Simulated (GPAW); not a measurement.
## Cost against accuracy in the optics of Ba2HN

Aim: to see which settings the spectrum of Ba2HN depends on, and what each costs.

Program: GPAW 26.7.0. Level of theory: DFT, PBE, plane-wave PAW (GPAW data sets), scalar-relativistic, RPA, optical limit. Results are calculated unless marked as measured.

## Step 1: Set-up

Symmetry: R-3m, No. 166, trigonal system. Conventional cell: a = 4.026 Å, b = 4.026 Å, c = 20.493 Å, α = 90.00°, β = 90.00°, γ = 120.00°. Nearest to Ba lie 3 N at 2.77 Å and 3 H at 3.01 Å. N has 6 Ba at 2.77 Å nearest. Nearest to H lie 6 Ba at 3.01 Å. Farther neighbours and most contacts between anions are not listed.

## Step 2: Ground state

First the ground state: is it a metal or has it a gap?

This step: DFT, PBE, plane-wave PAW (GPAW data sets), scalar-relativistic, ground state (GPAW 26.7.0).

gs.py

```python
from ase import Atoms
from ase.dft.bandgap import bandgap
from gpaw import GPAW, PW, FermiDirac

atoms = Atoms(['Ba', 'Ba', 'N', 'H'],
              cell=[[2.013000000018, 1.162206091889, 6.831000000000],
                    [-2.013000000018, 1.162206091889, 6.831000000000],
                    [0.000000000000, -2.324412183779, 6.831000000000]],
              scaled_positions=[[0.759960000000, 0.759960000000, 0.759960000000],
                                [0.240040000000, 0.240040000000, 0.240040000000],
                                [0.500000000000, 0.500000000000, 0.500000000000],
                                [0.000000000000, 0.000000000000, 0.000000000000]],
              pbc=[True, True, True])
atoms.calc = GPAW(mode=PW(500), xc='PBE', kpts={'size': (7, 7, 7), 'gamma': True},
                  occupations=FermiDirac(0.05), maxiter=150, txt='gs.txt')
print('energy (eV)', atoms.get_potential_energy())
print('Fermi level (eV)', atoms.calc.get_fermi_level())
print('valence electrons', atoms.calc.get_number_of_electrons())
print('gap (eV)', bandgap(atoms.calc, output=None)[0])
print('direct gap (eV)', bandgap(atoms.calc, direct=True, output=None)[0])
atoms.calc.write('gs.gpw')
```

On the command line:

```bash
OMP_NUM_THREADS=1 python gs.py
```

Numbers of over 12 decimals in the logs are rounded to 6 here.

The log of the run:

```text
__  _  _
 | _ |_)|_||  |
 |__||  | ||/\| - 26.7.0

Versions:
  Python: 3.12.14
  ASE:    3.29.0
  Numpy:  2.5.5
  Scipy:  1.18.1
  Libxc:  7.0.0

Input parameters:
  mode=PW(ecut=500.0),
  kpts=MonkhorstPack(size=(7, 7, 7), gamma=True),
  maxiter=150,
  occupations=Occupations(name='fermi-dirac', width=0.05, fixmagmom=False),
  xc=XC(name='PBE')

Diagonalizing LCAO Hamiltonian
Converting LCAO to pw mode

       Ba

[...]
|         13 |         9.938 |     0.000 |
|         14 |         9.994 |     0.000 |

Gap: 1.183 eV
Transition (v -> c):
  (s=0, k=27, n=12, [0.43, 0.14, -0.29]) -> (s=0, k=40, n=13, [0.43, 0.43, 0.00])
Direct/indirect transitions are different
Direct gap: 1.340 eV
Transition at: (s=0, k=39, n=12, [0.43, 0.43, -0.14])

--- standard output ---
energy (eV) -16.866947
Fermi level (eV) 7.231275
valence electrons 26.0
gap (eV) 1.182727
direct gap (eV) 1.340321
[key lines of the parts left out:]
Converged in 12 steps
Free energy:     -16.866947
dipole moment: (0.000000, 0.000000, -10.083232)  # |e|*Ang
```

Elapsed: 100 s, on 1 thread of Arm Neoverse V1, shared host; peak memory 0.26 GiB.

This step gave:

* energy: -16.87 eV
* Fermi energy: 7.231 eV
* gap on the k-mesh: 1.183 eV
* direct gap on the mesh: 1.340 eV
* electrons: 26

There is a gap, 1.18 eV on this mesh (points off the mesh can give less), so no carriers' term is needed.

## Step 3: Bands for the response

The response needs many more empty bands than the density does.

This step: DFT, PBE, plane-wave PAW (GPAW data sets), scalar-relativistic, bands at fixed density (GPAW 26.7.0).

nscf.py

```python
from ase.dft.bandgap import bandgap
from gpaw import GPAW, FermiDirac

calc = GPAW('gs.gpw').fixed_density(kpts={'size': (9, 9, 9), 'gamma': True}, nbands=65, convergence={'bands': 59},
                                    occupations=FermiDirac(0.001), txt='nscf.txt')
print('gap (eV)', bandgap(calc, output=None)[0])
print('direct gap (eV)', bandgap(calc, direct=True, output=None)[0])
print('top band over the Fermi level (eV)', min(calc.get_eigenvalues(kpt=k)[58] for k in range(len(calc.get_ibz_k_points()))) - calc.get_fermi_level())
calc.write('full.gpw', mode='all')
```

On the command line:

```bash
OMP_NUM_THREADS=1 python nscf.py
```

The log of the run:

```text
Diagonalizing LCAO Hamiltonian
Converting LCAO to pw mode
convergence criteria:
- Maximum integral of absolute [eigenst]ate change: 4e-08 eV^2 / valence electron
maximum number of iterations: 150

SCF iterations
|iter     |      energy | eigst |  dens |
|iter:   1||             | +3.76 |       |
|iter:   2||             | +2.51 |       |
|iter:   3||             | +1.41 |       |
[...]
|iter:  13||             | -6.78 |       |
|iter:  14||             | -7.15 |       |
|iter:  15||             | -7.44c|       |
SCF steps: 15
  __  _  _
 | _ |_)|_||  |
 |__||  | ||/\| - 26.7.0

Versions:
  Python: 3.12.14
  ASE:    3.29.0
  Numpy:  2.5.5
  Scipy:  1.18.1
  Libxc:  7.0.0

Input parameters:
  mode=PW(ecut=500.0),
  convergence={'bands': 59},
  gpts=array([40, 40, 40]),
  kpts=MonkhorstPack(size=(9, 9, 9), gamma=True),
  maxiter=150,
  nbands=65,
  occupations=Occupations(name='fermi-dirac', width=0.001, fixmagmom=False),
  parallel={},
  xc=XC(name='PBE')

--- standard output ---
gap (eV) 1.125272
direct gap (eV) 1.339222
top band over the Fermi level (eV) 26.771417
```

Elapsed: 14 min, on 1 thread; peak memory 0.49 GiB.

Read-outs, printed or worked out from the files:

* gap on the k-mesh: 1.125 eV
* direct gap on the mesh: 1.339 eV

## Step 4: Dielectric function, RPA

Local fields let the induced charge screen the field inside the cell, which as a rule lowers ε, most along directions where the density is uneven.

This step: DFT, PBE, plane-wave PAW (GPAW data sets), scalar-relativistic, RPA, optical limit (GPAW 26.7.0).

df.py

```python
from gpaw.response.df import DielectricFunction

df = DielectricFunction('full.gpw', frequencies={'type': 'nonlinear', 'domega0': 0.03, 'omega2': 8},
                        ecut=60,
                        eta=0.1,
                        nbands=59,
                        txt='df.txt')
for direction in ['x', 'z']:
    df.get_dielectric_function(xc='RPA', direction=direction, filename=f'df_{direction}.csv')
```

On the command line:

```bash
OMP_NUM_THREADS=1 python df.py
```

The log of the run:

```text
Using integrator: PointIntegrator
NonLinearFrequencyDescriptor(from 0.000 to 57.539 eV, 483 points)
Nonperiodic BCs:  [False False False]
Using integrator: PointIntegrator
NonLinearFrequencyDescriptor(from 0.000 to 57.539 eV, 483 points)
Nonperiodic BCs:  [False False False]

Calculating chi0 body with:
    Ground state adapter containing:
    Number of spins: 1
    Number of kpoints: 729
    Number of irreducible kpoints: 85
    Number of completely occupied states: 13
    Number of partially occupied states: 13

    Linear response parametrization:
    q_c: [0.0, 0.0, 0.0]
[...]
Calculating chi0 optical extensions with:
    Ground state adapter containing:
    Number of spins: 1
    Number of kpoints: 729
    Number of irreducible kpoints: 85
    Number of completely occupied states: 13
    Number of partially occupied states: 13

    Linear response parametrization:
    Number of frequency points: 483
    Planewave cutoff: 60.0
    Number of bands: 59
    Number of planewaves: 111
    Broadening (eta): 0.1
Integrating chi0 head and wings.

Symmetries of q_c:
    Direct symmetries (Uq -> q): 12
    Indirect symmetries (TUq -> q): 0
In total 12 allowed symmetries.

85 groups of equivalent kpoints. 88.340192% reduction.

Integral kind: spectral function wings
```

It took 2.6 min on 1 thread; peak memory 0.57 GiB.

This step gave:

```
electronic dielectric constant ε∞, mean over x, y and z (by symmetry where fewer were run) : 6.382
main peak of Im epsilon, first axis                                                        : 3.092 eV
```

The Im ε has structure finer than the step of the table below, so its rows give means over 1 eV, whole bins alone (the curve runs from 0 to 21.9 eV). Peaks (eV: height): E ∥ x 3.1: 6.54, 4.9: 5.50; E ∥ z 2.5: 7.00, 3.3: 6.55, 6.4: 4.97.

Values under the direct gap are tails of Lorentzian lines. Table of Im ε by photon energy; means over each step:

```tsv
photon energy (eV)	E ∥ x	E ∥ z
1	0.282	0.231
2	3.46	2.99
3	5.82	5.62
4	4.76	2.90
5	4.99	2.64
6	4.03	3.82
7	3.00	4.09
8	2.68	3.50
9	1.58	1.49
10	1.01	0.917
11	0.815	0.569
12	0.627	0.508
13	0.720	0.649
14	1.31	1.00
15	1.15	1.23
16	1.23	0.993
17	1.15	1.04
18	1.02	1.12
19	0.943	0.890
20	0.988	1.01
21	1.13	1.33
```

## Step 5: ALDA kernel

The adiabatic LDA kernel adds short-range exchange and correlation to the response; in crystals it binds no excitons.

This step: DFT, PBE, plane-wave PAW (GPAW data sets), scalar-relativistic, linear-response TDDFT with the ALDA kernel, optical limit (GPAW 26.7.0).

Edit df.py of step 4 so:

```diff
@@ -8,2 +8,2 @@
 for direction in ['x', 'z']:
-    df.get_dielectric_function(xc='RPA', direction=direction, filename=f'df_{direction}.csv')
+    df.get_dielectric_function(xc='ALDA', direction=direction, filename=f'df_{direction}.csv')
```

On the command line:

```bash
OMP_NUM_THREADS=1 python df.py
```

The log of the run:

```text
Using integrator: PointIntegrator
NonLinearFrequencyDescriptor(from 0.000 to 57.539 eV, 483 points)
Nonperiodic BCs:  [False False False]
Using integrator: PointIntegrator
NonLinearFrequencyDescriptor(from 0.000 to 57.539 eV, 483 points)
Nonperiodic BCs:  [False False False]

Calculating chi0 body with:
    Ground state adapter containing:
    Number of spins: 1
    Number of kpoints: 729
    Number of irreducible kpoints: 85
    Number of completely occupied states: 13
    Number of partially occupied states: 13

    Linear response parametrization:
    q_c: [0.0, 0.0, 0.0]
[...]
Calculating chi0 optical extensions with:
    Ground state adapter containing:
    Number of spins: 1
    Number of kpoints: 729
    Number of irreducible kpoints: 85
    Number of completely occupied states: 13
    Number of partially occupied states: 13

    Linear response parametrization:
    Number of frequency points: 483
    Planewave cutoff: 60.0
    Number of bands: 59
    Number of planewaves: 111
    Broadening (eta): 0.1
Integrating chi0 head and wings.

Symmetries of q_c:
    Direct symmetries (Uq -> q): 12
    Indirect symmetries (TUq -> q): 0
In total 12 allowed symmetries.

85 groups of equivalent kpoints. 88.340192% reduction.

Integral kind: spectral function wings
```

Wall time 2.8 min (1 thread); peak memory 1.4 GiB.

Read-outs, printed or worked out from the files:

| Quantity | Value |
| --- | --- |
| electronic dielectric constant ε∞, mean over x, y and z (by symmetry where fewer were run) | 6.740 |

The Im ε, E ∥ x has structure finer than the step of the table below, so its rows give means over 0.5 eV, whole bins alone (the curve runs from 0 to 21.9 eV). Peaks (eV: height): base run 3.10: 6.54, 4.93: 5.50; ALDA kernel 3.10: 6.86, 3.85: 6.02, 4.89: 6.35.

The runs together, line E ∥ x. The Im ε, E ∥ x by photon energy; means over each step:

```tsv
photon energy (eV)	base run	ALDA kernel
0.5	0.0611	0.0671
1.0	0.191	0.211
1.5	1.18	1.32
2.0	3.36	3.80
2.5	5.66	6.17
3.0	6.15	6.46
3.5	5.13	5.43
4.0	4.87	5.22
4.5	4.47	5.13
5.0	5.26	5.82
5.5	4.41	4.55
6.0	4.14	4.20
6.5	3.38	3.34
7.0	2.96	2.98
7.5	3.08	3.01
8.0	2.58	2.45
8.5	2.13	2.08
9.0	1.54	1.51
9.5	1.18	1.16
10.0	1.01	0.995
10.5	0.977	0.941
11.0	0.809	0.725
11.5	0.647	0.619
12.0	0.585	0.616
12.5	0.702	0.754
13.0	0.661	0.718
13.5	1.05	1.27
14.0	1.36	1.63
14.5	1.27	1.45
15.0	1.08	1.25
15.5	1.24	1.45
16.0	1.21	1.35
16.5	1.21	1.31
17.0	1.17	1.21
17.5	1.05	1.07
18.0	1.00	1.04
18.5	0.991	1.00
19.0	0.937	0.988
19.5	0.943	1.01
20.0	0.992	1.09
20.5	1.03	1.21
21.0	1.14	1.37
21.5	1.25	1.51
```

ε∞ goes from 6.38 to 6.74 and the main peak stays at 3.09 eV, at about the same cost with the bands' step included (this step alone took 2.8 min, against 2.6 min).

## Step 6: Outcome

```
electronic dielectric constant ε∞, mean over x, y and z (by symmetry where fewer were run) (RPA) : 6.38
main peak of Im epsilon, first axis                                                              : 3.09 eV
```

In words: ε∞ moves in “ALDA kernel” (+6 %). On the mesh the gap is 1.13 eV and the least direct gap 1.34 eV, so on this mesh the band edges lie at different points. In the base spectrum excitons and phonon-assisted transitions are missing; PBE gaps are as a rule too small, which pulls the onset down and ε∞ up. Spin-orbit coupling is left out although heavy atoms are present. The sum runs over mesh points, so small or evenly spaced maxima can still be ripples of the mesh.

[Machine, clock and banner lines and Python warnings are left out of the logs.]

[Logs are printed without paths, hosts, clocks, repeated set-up lines and the standing remarks that a program may print on its own settings, such as how far it seeks lower states.]

[Hosts, paths, dates, database ids (printed as entryN), source tags and the programs' standing remarks are cut or masked in the printed files.]
